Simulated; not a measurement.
# The substitutional impurity Mg_Si in SiC (F-43m) at charge 0, part 2 of 2

Wanted: the geometry of Mg_Si at charge 0 in SiC (F-43m), and the states that it brings. We take a cell of 54 host atoms with 1 Si taken out and 1 Mg put in.

Plane-wave PAW DFT, r2SCAN; relaxation and single points of a defect supercell.

So far: Starting point; Relaxing the atoms, r2SCAN.

### Step 3. Levels and charges at this geometry

Level of this step: plane-wave PAW DFT, r2SCAN; single point of a neutral defect supercell on the structure relaxed with r2SCAN; PAW set soft_1.

This run also reports how far each state near the gap is spread, and the spin density at the nuclei.

q0_M2.point/input.yaml

```yaml
crystal:
  checkpoint: "../q0_M2.relax.run"
  host: checkpoint
basis:
  ecutwfc: 500
  xc_grid: 2
hamiltonian:
  xc: r2scan
  pseudopotentials: { kind: paw, paw: { folder: soft_1 } }
kpoints:
  mp_grid: { grid: [2, 2, 2], shift: [0.5, 0.5, 0.5] }
magnetization:
  spin_polarized: true
  initial_magnetization: 2
  spin_locking: { lock_magnetization: hard }
scf:
  occupations: { method: fixed }
  max_iter: 80
output:
  forces: true
  eigenvalues: true
  charged_corrections:
    epsilon: 7.06
    static_epsilon: 10.43
    defect_position: [0.333333, 0.666667, 0.666667]
  eigenstates: { localisation: true }
  populations: true
  efg: {}
  band_densities: [{ bands: [v1, v1] }, { bands: [c1, c1] }]
  write_density: true
  write_potential: true
  volumetric_format: npy
checkpoint:
  read: "../q0_M2.relax.run"
  write: "../q0_M2.point.run"
  compress: false
  write_wavefunctions: false
  write_every: 100000
```

Launch:

```sh
> dft run input.yaml --threads 4 --pin off --max-ram 7536MiB --backend cpu --events-out ev --progress --plain --runs-dir out
```

Numbers of over 12 decimals in the logs are rounded to 6 here.

What it wrote:

```text
[...]
Warning: at least one further symmetry operation maps every atom of the structure, as the run holds it, onto an atom to within 2.04e-5 (fractional), and is not used: no operation is sought that the atoms, as the run holds them, miss by more than 2.00e-5, [...]
[...]
crystal.checkpoint: the structure is that of <dir>, a `relax` run, at its step 6: its result, under r2scan at a charge of 0 e; 54 atoms read, 0 with a starting moment; crystal.structure_sha256 for this input is
[...]
Crystal: 54 atoms, lattice volume = 558.142 Å³
Basis set: ecut = 500 eV, 14163 PW (Γ), exchange–correlation on 144×144×144 points (8 copies of the dense FFT grid, shifted against one another)
Bands: 166, of which v1, the nominal top of the filled ones, is band 111 counted from 1 (110 counted from 0)
Symmetry: 1 space group operations
[...]
k-points: 4 of 8 (time reversal used)
[...]
Stability of the state it starts from, as read at its close in the collinear treatment: not read, because the mixer in use, unlike msr1, does not test its closes by its own steps (another_mixer); its run was given moments
Starting moments: Σ|m| = 2 μB on 54 of 54 sites; this step starts from the density that it was given
[...]
SCF iter   1: F=—  HF=-25348.861817 eV  |F-HF|=—  |Δ(HF+E_count)|=         —  Δρ=1.58e-6 (↑1.54e-6 ↓1.58e-6)  dr2=3.99e-8  dr2_τ=1.82e-10  dr2_m=4.57e-11  M=2.000 μB ∫|m|=2.227 μB  β_m=1.20  ethr=5.68e-11  ⟨swp⟩=3.0  Hψ=3110  notcnv=0
[...]
SCF iter   2: F=-25348.861817 eV  HF=-25348.861817 eV  |F-HF|=7.34e-9  |Δ(HF+E_count)|=   5.78e-9  Δρ=1.18e-6 (↑1.17e-6 ↓1.18e-6)  dr2=2.18e-8  dr2_τ=1.05e-10  dr2_m=4.35e-12  M=2.000 μB ∫|m|=2.227 μB  ethr=1.80e-11  ⟨swp⟩=7.0  Hψ=6279  notcnv=0
SCF 1 converged in 2 iterations: F = -25348.861817 eV  dr2 = 2.18e-8
[...]
this state was not tested for a lower state beside it, because the mixer in use, unlike msr1, does not test its closes by its own steps (another_mixer; see scf.mixing.algorithm and scf.lower_state_search)
SCF converged after 2 iterations
Magnetization: 2.0000 μB (112.0000 up, 110.0000 down)
Absolute magnetization: 2.2316 μB (∫|ρ↑−ρ↓|, with the PAW one-centre terms)
[...]
Per-site moments (μB) at R_I (Å): [(-0.000215829, 0.778025), (0.00272382, 0.778136), (-0.000209017, 0.778015), [... 51 left out ...]
Free energy (F): -25348.861817 eV
[...]
Internal energy: -25348.861817 eV  (E = F + TS)
E sigma→0 (E₀):  -25348.861817 eV
Fermi energy:    9.692444 (↑ 9.401002, ↓ 9.692444) eV
[...]
--- Forces (eV/Å), atoms counted from 1 ---
  atom   1  Si    -0.00070705     0.00104674    -0.00014938
  atom   2  C     -0.00046318    -0.00041314     0.00074969
  [... 10 atoms left out ...]
  atom  13  Si     0.00032531     0.00121662    -0.00140368
  [... 4 atoms left out ...]
  atom  18  C     -0.00267302    -0.00078964    -0.00134728
  [... 6 atoms left out ...]
  atom  25  Si     0.00047039     0.00004708    -0.00128565
  [... 3 atoms left out ...]
  atom  29  Si     0.00173491    -0.00002173     0.00223281
  atom  30  C     -0.00200386    -0.00182829    -0.00141486
  atom  31  Si    -0.00002997     0.00152362    -0.00085139
  [... 2 atoms left out ...]
  atom  34  C      0.00026694     0.00119822    -0.00409649
  atom  35  Mg     0.00410879     0.00360156     0.00501065
  atom  36  C     -0.00076470    -0.00097597    -0.00153627
  [... 10 atoms left out ...]
  atom  47  Si    -0.00160602    -0.00217128     0.00101751
  [... 7 atoms left out ...]
  max |Σ_I F_I| component: 2.02e-3 eV/Å
--- PAW observables at the nuclei: V_zz in 10²¹ V/m², potentials from the cell's mean, atoms counted from 1 ---
  [... 24 lines on atoms farther from the defect left out ...]
  atom  13  Si V_zz =    -1.117657   η = 0.0799   by run symmetry: allowed
            electrostatic potential = -1361.540407 V   contact ρ = 12850.678953 e/Å³   contact ρ_s (e/Å³): all electrons -0.167064, valence -0.157639
  [... 8 lines on atoms farther from the defect left out ...]
  atom  18  C  V_zz =    +0.843484   η = 0.0263   by run symmetry: allowed
[...]
atom  25  Si V_zz =    -1.117755   η = 0.0818   by run symmetry: allowed
[...]
atom  29  Si V_zz =    -1.008971   η = 0.0766   by run symmetry: allowed
[...]
atom  30  C  V_zz =    +0.843464   η = 0.0260   by run symmetry: allowed
[...]
atom  31  Si V_zz =    -1.117984   η = 0.0768   by run symmetry: allowed
[...]
atom  34  C  V_zz =    +0.847286   η = 0.0262   by run symmetry: allowed
[...]
atom  35  Mg V_zz =    -0.175667   η = 0.0176   by run symmetry: allowed
[...]
atom  36  C  V_zz =    +0.740006   η = 0.0004   by run symmetry: allowed
[...]
atom  47  Si V_zz =    -1.116538   η = 0.0795   by run symmetry: allowed
[...]
--- Band table (eV; the first three rows and the last of 8) ---
[...]
[... further k-points left out ...]
--- Löwdin populations: 54 sites ---
  site symbol       q [e]    m [muB]
     0     Si      2.9468    -0.0008
     1      C      4.9687     0.0045
  [... 10 atoms left out ...]
    12     Si      2.9600    -0.0178
  [... 4 atoms left out ...]
    17      C      5.0837     0.3920
  [... 6 atoms left out ...]
    24     Si      2.9600    -0.0178
  [... 3 atoms left out ...]
    28     Si      2.9576    -0.0163
    29      C      5.0838     0.3920
    30     Si      2.9575    -0.0150
  [... 2 atoms left out ...]
    33      C      5.0834     0.3926
    34     Mg      8.4553    -0.0171
    35      C      5.0955     0.3650
  [... 10 atoms left out ...]
    46     Si      2.9601    -0.0178
  [... 7 atoms left out ...]
  spilling = 0.010016 (of n_electrons = 222.000000)
--- Band densities, each state counted as filled ---
  window                                       electrons  max residual (eV)  cut levels
  bands: [v1, v1]                    1.000000 + 1.000000             2.5e-5           1
  bands: [c1, c1]                    1.000000 + 1.000000             2.4e-5           1
```

The job ended after 60 s (4 threads of Arm Neoverse V1, shared host; peak memory 2.8 GiB; 3.9 min of CPU time).

From eigenstates.tsv, first k-point; energies on the run's zero. The participation number counts the atoms that a state is spread over, of 54; bands count from 0.

```tsv
spin	band	energy (eV)	occupation	participation	largest share on	share
down	104	8.498	1.00	36.0	C20	0.05
down	105	8.626	1.00	35.2	C28	0.05
down	106	8.626	1.00	35.2	C12	0.05
down	107	9.062	1.00	34.3	C10	0.05
down	108	9.063	1.00	34.3	C10	0.05
down	109	9.692	1.00	5.9	C36	0.38
down	110	10.149	0.00	7.0	C30	0.26
down	111	10.150	0.00	7.0	C34	0.33
down	112	12.263	0.00	49.5	Si19	0.03
down	113	12.282	0.00	49.2	Si9	0.03
down	114	12.282	0.00	49.2	Si9	0.03
up	106	8.552	1.00	34.0	C16	0.06
up	107	8.935	1.00	29.0	C18	0.08
up	108	8.935	1.00	29.0	C30	0.09
up	109	8.970	1.00	8.3	C36	0.31
up	110	9.401	1.00	14.0	C30	0.17
up	111	9.401	1.00	14.0	C34	0.20
up	112	12.227	0.00	49.6	Si9	0.03
up	113	12.270	0.00	49.2	Si9	0.03
up	114	12.270	0.00	49.2	Si9	0.03
up	115	13.001	0.00	46.7	Si33	0.04
up	116	13.019	0.00	48.5	Si31	0.03
```

Under r2SCAN at the first k-point of a 2×2×2 shifted mesh, the highest filled state is spin down, spread over 6 of 54 atoms, and the lowest empty one, 0.46 eV above it, is spin down, spread over 7 of 54 atoms.

Löwdin populations of the atoms near the centre, and their excess over far atoms of the same element, which can also hold differences between inequivalent host sites (the log counts sites from 0):

```tsv
atom	distance from the centre (Å)	electrons	excess
Mg35	0.01	8.455	-
C30	2.08	5.084	0.123
C18	2.09	5.084	0.123
C34	2.09	5.083	0.122
C36	2.09	5.095	0.134
Si25	3.09	2.960	0.014
Si47	3.09	2.960	0.014
Si29	3.09	2.958	0.012
```

The largest moments in the atoms' spheres: C34 0.21, C18 0.21, C30 0.21, C36 0.19, C20 0.07, C50 0.07 μB.

Contact couplings A = (2/3) μ0 ge μB gN μN ρs / (2S h), for each element's most abundant magnetic isotope:

```tsv
atom	isotope	distance from the centre (Å)	contact spin density (e/Å³)	A (MHz)
C34	13C	2.09	0.241	20.1
C18	13C	2.09	0.241	20.1
C30	13C	2.08	0.241	20.0
C36	13C	2.09	0.206	17.1
Si21	29Si	3.09	-0.167	11.0
Si51	29Si	3.09	-0.167	11.0
Si5	29Si	3.09	-0.167	11.0
Si47	29Si	3.09	-0.167	11.0
Si13	29Si	3.09	-0.167	11.0
Si25	29Si	3.09	-0.167	11.0
```

Spin density in the ac plane at fractional y = 0.667, through the centre, with atoms of Si and Mg within 0.45 Å of it.

Ten even steps from '_' (-0.003 e/Å³) to '@' (0.080 e/Å³), each cell a mean:
```
____________________________________________________
____________________________________________________
..______________________..________________________..
..__..::::..____..::..__....______________..______..
..__--**++::..__::==**==......______..........____..
____--@@@@++::__..--##@@==..________..::..::::..____
____..++##**::..::..==##**::________..::........____
______..----::..::....----::__________....____..____
________......__::..........________________________
________________........____________________________
________________..--==--..__________________________
________________..==%%##==..________________________
__________________--##@@**::________________________
____________________::====..________________________
________________________..__________________________
________________________......______________________
________________________......______________________
__________________..________________....____________
__________________......____________..::..__________
__________________..::::..________..::::..__________
__________________..........________........________
__________________........______________..::....____
__________________..::::..______________..::::::..__
______________________......______________......____
```
Columns run along a (9.2 Å), rows up along c (9.2 Å). Atoms in or near the plane, at fractional coordinates: Si at (0.00, 0.00), Si at (0.00, 0.33), Si at (0.00, 0.67), Si at (0.33, 0.00), Si at (0.33, 0.33), Mg at (0.33, 0.67), Si at (0.67, 0.00), Si at (0.67, 0.33), Si at (0.67, 0.67).

Valence density in the ac plane at fractional y = 0.667, through the centre, with atoms of Si and Mg within 0.45 Å of it. It is the smooth field of the valence electrons, not physical close to the nuclei.

Ten steps, logarithmic in the rise over the least value, from '_' (0 e/Å³) to '@' (21 e/Å³), each cell a mean:
```
__..............____..............____..............
::::....______....::::....______....::....______....
::::::..________..::::::..______..::::::::..______..
::----::..______..::::--::..______..::--::::..____..
::----::..________..::----::........::----::::......
::------::....::::..::::----::::..::::------::::....
..::::::::..::**%%**....::::::::....::::------::....
__..::::......##@@@@++......::::..__..::::::::::..__
__......______==%%@@##..____......____..............
..::....________--++==..________....::::..________..
::::::..__________......________....::::::..______..
::::--::..________........________..::--::::..____..
::------::........::::::::::........::----::::......
::--------::::....::::----::::....::::------::::....
..::------::::....::::------::::....::::------::....
__..::::::::::..__..::::::::::::..__..::::::::::..__
__..............____..............____..............
..::....______....::::....______....::....________..
::::::..________..::::::..______....::::::..______..
::::--::..______..::----::..______..::--::::..____..
::------::........::------::........::------::......
::--------::::....::--------::....::::--------::....
..::------::::....::::------::::....::::------::....
__..::::::::::..____..::::::::::..__..::::::::::..__
```
Columns run along a (9.2 Å), rows up along c (9.2 Å). Atoms in or near the plane, at fractional coordinates: Si at (0.00, 0.00), Si at (0.00, 0.33), Si at (0.00, 0.67), Si at (0.33, 0.00), Si at (0.33, 0.33), Mg at (0.33, 0.67), Si at (0.67, 0.00), Si at (0.67, 0.33), Si at (0.67, 0.67).

Electrostatic potential energy in the ac plane at fractional y = 0.667, through the centre, with atoms of Si and Mg within 0.45 Å of it. With pseudopotentials it is smooth inside the atoms' cores, unlike the true potential.

Ten even steps from '0' (-27 eV) to '9' (11 eV), each cell a mean:
```
41279972140489961320699841
10379997311489996201699985
76789999876799999866899999
98899999998899999988899999
97789998999778988986689888
67789974579878743477568633
14899840016999710126888501
61599960001799822622899614
41279983000599961320699841
11379998412689996211699984
76789999987899999866899999
98889999999999999988899999
98668988899899988986689888
67657853478778843577568633
14778830115778710126888501
61489841541689822622899614
41279972240489961330699841
11379997311489996211699984
76789999876799999866899999
98889999998899999988899999
98668988897679988986689888
67657853467568743577568633
14788830115888710127888501
61489841641699822722899614
```
Columns run along a (9.2 Å; values clipped at the 3rd and 97th percentile), rows up along c (9.2 Å). Atoms in or near the plane, at fractional coordinates: Si at (0.00, 0.00), Si at (0.00, 0.33), Si at (0.00, 0.67), Si at (0.33, 0.00), Si at (0.33, 0.33), Mg at (0.33, 0.67), Si at (0.67, 0.00), Si at (0.67, 0.33), Si at (0.67, 0.67).

From the caveats of place-levels on the r2SCAN run of this state at a 2×2×2 shifted mesh, each cut to its opening words:

- charge 0 (2 μB): flagged: stability check not made

### Step 4. Outcome

| Item | Value |
| --- | --- |
| charge | 0 |
| total moment | 2.00 μB, locked in the input |
| energy gained in the first finished relaxation of this state as set up | 3.20 eV, from the randomly displaced start |
| largest displacement from the ideal sites | 0.20 Å |
| neighbours of Mg35 | C 2.08, C 2.09, C 2.09, C 2.09, Si 3.09, Si 3.09, Si 3.09, Si 3.09, Si 3.09, Si 3.09, Si 3.09, Si 3.09, Si 3.09, Si 3.10 Å |
| move of Mg35 off its site | 0.01 Å |
| highest filled state at the first k-point | spin down, spread over 6 of 54 atoms |
| lowest empty state at the first k-point | 0.46 eV above it, spin down, spread over 7 of 54 atoms |
| largest moment in an atom's sphere | 0.21 μB on C34; 3 others come within a tenth of that |
| largest contact hyperfine coupling | 20 MHz (13C, C34) |

What this shows: At charge 0 the cell relaxes by 3.20 eV from its start (a figure that depends in part on that start) in its first finished relaxation; after the last one (r2SCAN) atoms stand up to 0.20 Å from the ideal sites; at the first k-point the highest filled state is spread over 6 of 54 atoms and the lowest empty one lies 0.46 eV above it. place-levels (r2SCAN) holds charge 0 at 2 μB (lowest) and 0 μB (0.33 eV over the lowest), and puts (+1/0) at -0.04 eV and (0/−1) at 0.80 eV above the valence top, with a gap of 1.71 eV. The energy fell by 3.197 eV from the randomly displaced start; against the sites as typed, C36 ends farthest off, by 0.20 Å, once the mean shift is taken out. Keep in mind: r2SCAN makes the gap too small and tends to spread out bound carriers.

[Logs are printed without paths, hosts, clocks, repeated set-up lines and the standing remarks that a program may print on its own settings, such as how far it seeks lower states.]

[Hosts, paths, dates, database ids (printed as entryN), source tags and the programs' standing remarks are cut or masked in the printed files.]

[A defect's name tells the site on which it was built; relaxed atoms can leave that site.]

[For some hosts the program warned that the k-mesh of the response run may be too coarse for force constants and the static dielectric constant; such warnings are not shown here.]
